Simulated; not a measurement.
# Mo_Si (−1) in a 72-atom cell of SiO2 (P3_121), part 2 of 2

Aim: the structure, spin and electronic states of Mo_Si in SiO2 (P3_121) with charge −1. The model is a cell of 72 host atoms with 1 Si taken out and 1 Mo put in.

Plane-wave PAW DFT, r2SCAN; relaxation and single points of a defect supercell at fixed charge in a uniform background.

So far: Set-up; Geometry, r2SCAN.

### Step 3. Single point

Level of this step: plane-wave PAW DFT, r2SCAN; single point of a charged defect supercell on the structure relaxed with r2SCAN; PAW set soft_1.

The relaxed structure is kept and the sampling changed to a 2×2×2 shifted mesh. This run also reports how far each state near the gap is spread, and the spin density at the nuclei.

The sampling is now a 2×2×2 shifted mesh.

File qm1_M1.point/input.yaml:

```yaml
crystal:
  checkpoint: "../qm1_M1.relax.run"
  host: checkpoint
total_charge: -1
basis:
  ecutwfc: 500
  xc_grid: 2
hamiltonian:
  xc: r2scan
  pseudopotentials: { kind: paw, paw: { folder: soft_1 } }
kpoints:
  mp_grid: { grid: [2, 2, 2], shift: [0.5, 0.5, 0.5] }
magnetization:
  spin_polarized: true
  initial_magnetization: 1
  spin_locking: { lock_magnetization: hard }
scf:
  occupations: { method: fermi_dirac, width: 0.01 }
  max_iter: 60
output:
  forces: true
  eigenvalues: true
  charged_corrections:
    epsilon: [2.49, 2.49, 2.52]
    static_epsilon: [4.64, 4.64, 4.86]
    defect_position: [0.265514, 0.265514, 0.5]
  eigenstates: { localisation: true }
  populations: true
  efg: {}
checkpoint:
  read: "../qm1_M1.relax.run"
  write: "../qm1_M1.point.run"
  compress: false
  write_wavefunctions: false
  write_every: 100000
```

Launch:

```bash
$ dft run input.yaml --threads 4 --pin off --max-ram 15073MiB --backend cpu --events-out ev --progress --plain --runs-dir out
```

Numbers of over 12 decimals in the logs are rounded to 6 here.

Log:

```text
[...]
crystal.checkpoint: the structure is that of <dir>, a `relax` run, at its step 18: its result, under r2scan at a charge of -1 e; 72 atoms read, 1 with a starting moment; crystal.structure_sha256 for this input is
Mo: output.efg is read without spin–orbit coupling, which moves field gradients at and beside such atoms by some per cent and up to a factor of two; PAW files take it under magnetization.noncollinear and magnetization.spin_orbit
[...]
Crystal: 72 atoms, lattice volume = 908.797 Å³
Basis set: ecut = 500 eV, 23025 PW (Γ), exchange–correlation on 144×144×160 points (8 copies of the dense FFT grid, shifted against one another)
Bands: 270, of which v1, the nominal top of the filled ones, is band 198 counted from 1 (197 counted from 0)
Symmetry: 1 space group operations
[...]
k-points: 4 of 8 (time reversal used)
[...]
Stability of the state it starts from, as read at its close in the collinear treatment: not read, because the mixer in use, unlike msr1, does not test its closes by its own steps (another_mixer); its run was given moments
Starting moments: Σ|m| = 1 μB on 1 of 72 sites; this step starts from the density that it was given
[...]
SCF iter   6: F=-47038.177185 eV  HF=-47038.177185 eV  |F-HF|=6.58e-9  |Δ(HF+E_count)|=   9.64e-8  Δρ=1.77e-6 (↑1.70e-6 ↓1.77e-6)  dr2=7.23e-8  dr2_τ=7.73e-10  dr2_m=1.14e-9  M=1.000 μB ∫|m|=1.409 μB  ethr=2.53e-11  ⟨swp⟩=8.0  Hψ=7943  notcnv=0
SCF 1 converged in 6 iterations: F = -47038.177185 eV  dr2 = 7.23e-8
[...]
this state was not tested for a lower state beside it, because the mixer in use, unlike msr1, does not test its closes by its own steps (another_mixer; see scf.mixing.algorithm and scf.lower_state_search)
SCF converged after 6 iterations
Magnetization: 1.0000 μB (198.0000 up, 197.0000 down)
Absolute magnetization: 1.4524 μB (∫|ρ↑−ρ↓|, with the PAW one-centre terms)
[...]
Per-site moments (μB) at R_I (Å): [(1.1286268295452834e-5, 0.664871), (0.000912525, 0.658749), (-3.538931897387676e-6, 0.663847), [... 69 left out ...]
Free energy (F): -47038.177185 eV
[...]
Internal energy: -47038.177185 eV  (E = F + TS)
E sigma→0 (E₀):  -47038.177185 eV
Fermi energy:    7.779704 (↑ 7.650567, ↓ 7.983482) eV
[...]
--- Forces (eV/Å), atoms counted from 1 ---
  atom   1  Si    -0.00176422    -0.00235503     0.00005191
  atom   2  Si    -0.00862394    -0.00063571    -0.00240391
  [... 1 atom left out ...]
  atom   4  O      0.00554986     0.00362346     0.01201364
  [... 3 atoms left out ...]
  atom   8  O      0.00732602     0.00346923     0.00531284
  atom   9  O     -0.00307174     0.00079853     0.00787077
  atom  10  Mo    -0.00499454    -0.00596105    -0.00107614
  [... 1 atom left out ...]
  atom  12  Si     0.00452087    -0.00873641     0.00338467
  [... 1 atom left out ...]
  atom  14  O      0.00091704    -0.00266804    -0.00712356
  [... 1 atom left out ...]
  atom  16  O      0.00019815     0.00679373    -0.01265621
  [... 13 atoms left out ...]
  atom  30  Si    -0.00730511    -0.00238753     0.00243805
  [... 7 atoms left out ...]
  atom  38  Si     0.00223120    -0.00820938    -0.00254897
  [... 34 atoms left out ...]
  max |Σ_I F_I| component: 1.62e-3 eV/Å
--- PAW observables at the nuclei: V_zz in 10²¹ V/m², potentials from the cell's mean, atoms counted from 1 ---
  [... 2 lines on atoms farther from the defect left out ...]
  atom   2  Si V_zz =    -2.445809   η = 0.2488   by run symmetry: allowed
            electrostatic potential = -1354.718175 V   contact ρ = 12845.674716 e/Å³   contact ρ_s (e/Å³): all electrons +0.065463, valence +0.065647
  [... 2 lines on atoms farther from the defect left out ...]
  atom   4  O  V_zz =    +4.501595   η = 0.8142   by run symmetry: allowed
[...]
atom   8  O  V_zz =    +9.220361   η = 0.2176   by run symmetry: allowed
[...]
atom   9  O  V_zz =    +5.172032   η = 0.5544   by run symmetry: allowed
[...]
atom  10  Mo V_zz =    +9.789050   η = 0.3063   by run symmetry: allowed
[...]
atom  12  Si V_zz =    -2.453917   η = 0.2487   by run symmetry: allowed
[...]
atom  14  O  V_zz =    +5.184660   η = 0.5557   by run symmetry: allowed
[...]
atom  16  O  V_zz =    +4.512029   η = 0.8210   by run symmetry: allowed
[...]
atom  30  Si V_zz =    -2.683550   η = 0.3445   by run symmetry: allowed
[...]
atom  38  Si V_zz =    -2.671090   η = 0.3480   by run symmetry: allowed
[...]
F Makov-Payne    = n/a  (the rows are of the electrons' constant alone; dft place-levels tells what screens the charge)
[...]
--- Band table (eV; the first three rows and the last of 8) ---
[...]
[... further k-points left out ...]
--- Löwdin populations: 72 sites ---
  site symbol       q [e]    m [muB]
     0     Si      2.2038     0.0001
     1     Si      2.2510     0.0004
  [... 1 atom left out ...]
     3      O      6.7475     0.0396
  [... 3 atoms left out ...]
     7      O      6.7955    -0.0012
     8      O      6.7607     0.0108
     9     Mo     12.8663     0.8757
  [... 1 atom left out ...]
    11     Si      2.2510     0.0006
  [... 1 atom left out ...]
    13      O      6.7613     0.0100
  [... 1 atom left out ...]
    15      O      6.7475     0.0393
  [... 13 atoms left out ...]
    29     Si      2.2547     0.0047
  [... 7 atoms left out ...]
    37     Si      2.2547     0.0045
  [... 34 atoms left out ...]
  spilling = 0.013160 (of n_electrons = 395.000000)
```

Wall time 2.5 min (4 threads of Intel Xeon 6975P-C (Granite Rapids), shared host); peak memory 6.4 GiB.

The column dr2 measures how far the density is from self-consistency, as an energy; F and HF (Harris–Foulkes) agree once it is small.

Under r2SCAN at a 2×2×2 shifted mesh the largest force component on this structure is 0.01 eV/Å.

From eigenstates.tsv, first k-point; energies on the run's zero. The participation number counts the atoms that a state is spread over, of 72; bands count from 0.

```tsv
spin	band	energy (eV)	occupation	participation	largest share on	share
down	191	2.206	1.00	21.3	O9	0.11
down	192	2.292	1.00	10.6	O14	0.18
down	193	2.354	1.00	13.3	O16	0.13
down	194	2.548	1.00	6.0	O9	0.29
down	195	2.615	1.00	8.0	O14	0.21
down	196	7.090	1.00	2.1	Mo10	0.68
down	197	8.888	0.00	2.0	Mo10	0.68
down	198	8.894	0.00	2.2	Mo10	0.66
down	199	8.952	0.00	2.1	Mo10	0.68
down	200	9.661	0.00	64.8	Mo10	0.03
down	201	9.935	0.00	4.8	Mo10	0.44
up	192	2.231	1.00	15.4	O14	0.13
up	193	2.326	1.00	14.8	O16	0.13
up	194	2.549	1.00	5.6	O9	0.36
up	195	2.571	1.00	7.0	O14	0.31
up	196	6.710	1.00	2.0	Mo10	0.69
up	197	6.833	1.00	2.1	Mo10	0.68
up	198	8.473	0.00	2.2	Mo10	0.66
up	199	8.521	0.00	2.2	Mo10	0.66
up	200	9.642	0.00	60.9	Mo10	0.05
up	201	9.824	0.00	4.4	Mo10	0.46
up	202	10.350	0.00	56.1	Mo10	0.04
```

Under r2SCAN at the first k-point of a 2×2×2 shifted mesh, the highest filled state is spin down, spread over 2 of 72 atoms, and the lowest empty one, 1.38 eV above it, is spin up, spread over 2 of 72 atoms.

Löwdin populations of the atoms near the centre, and their excess over far atoms of the same element, which can also hold differences between inequivalent host sites (the log counts sites from 0):

```tsv
atom	distance from the centre (Å)	electrons	excess
Mo10	0.03	12.866	-
O16	1.92	6.748	-0.048
O4	1.93	6.747	-0.048
O9	1.99	6.761	-0.035
O14	2.00	6.761	-0.034
Si12	3.09	2.251	0.045
Si2	3.11	2.251	0.045
Si38	3.12	2.255	0.049
```

The largest moments in the atoms' spheres: Mo10 0.54, O4 0.03, O16 0.03, O9 0.00, O14 0.00, Si30 0.00 μB.

Contact couplings A = (2/3) μ0 ge μB gN μN ρs / (2S h), for each element's most abundant magnetic isotope:

```tsv
atom	isotope	distance from the centre (Å)	contact spin density (e/Å³)	A (MHz)
Mo10	95Mo	0.03	-4.38	189.9
Si30	29Si	3.14	0.194	-25.6
Si38	29Si	3.12	0.194	-25.5
Si12	29Si	3.09	0.0660	-8.7
Si2	29Si	3.11	0.0655	-8.6
O32	17O	3.46	-0.0632	5.7
O45	17O	3.48	-0.0623	5.6
O16	17O	1.92	0.0419	-3.8
O4	17O	1.93	0.0419	-3.8
O8	17O	3.38	-0.0354	3.2
```

### Step 4. Outcome

| Quantity | Value |
| --- | --- |
| charge | −1 |
| total moment | 1.00 μB, locked in the input |
| energy over the lowest state of this charge, uncorrected | 0.12 eV |
| energy gained in the first finished relaxation of this state as set up | 12.24 eV, from the randomly displaced start |
| largest displacement from the ideal sites | 0.61 Å |
| neighbours of Mo10 | O 1.94, O 1.94, O 1.97, O 1.98, Si 3.11, Si 3.11, Si 3.12, Si 3.12 Å |
| move of Mo10 off its site | 0.02 Å |
| highest filled state at the first k-point | spin down, spread over 2 of 72 atoms |
| lowest empty state at the first k-point | 1.38 eV above it, spin up, spread over 2 of 72 atoms |
| largest moment in an atom's sphere | 0.54 μB on Mo10 |
| largest contact hyperfine coupling | 190 MHz (95Mo, Mo10) |

At charge −1 the cell relaxes by 12.24 eV from its start (a figure that depends in part on that start) in its first finished relaxation; after the last one (r2SCAN) atoms stand up to 0.61 Å from the ideal sites; at the first k-point the highest filled state is spread over 2 of 72 atoms and the lowest empty one lies 1.38 eV above it. Another run of this charge, with another spin or start, lies 0.12 eV lower under r2SCAN at a 2×2×2 shifted mesh, a margin that sampling or further relaxation can turn. The energy fell by 12.239 eV from the randomly displaced start; against the sites as typed, O9 ends farthest off, by 0.61 Å, once the mean shift is taken out. Limits: r2SCAN makes the gap too small and tends to spread out bound carriers.

[Logs are printed without paths, hosts, clocks, repeated set-up lines and the standing remarks that a program may print on its own settings, such as how far it seeks lower states.]

[Hosts, paths, dates, database ids (printed as entryN), source tags and the programs' standing remarks are cut or masked in the printed files.]

[A defect's name tells the site on which it was built; relaxed atoms can leave that site.]

[For some hosts the program warned that the k-mesh of the response run may be too coarse for force constants and the static dielectric constant; such warnings are not shown here.]
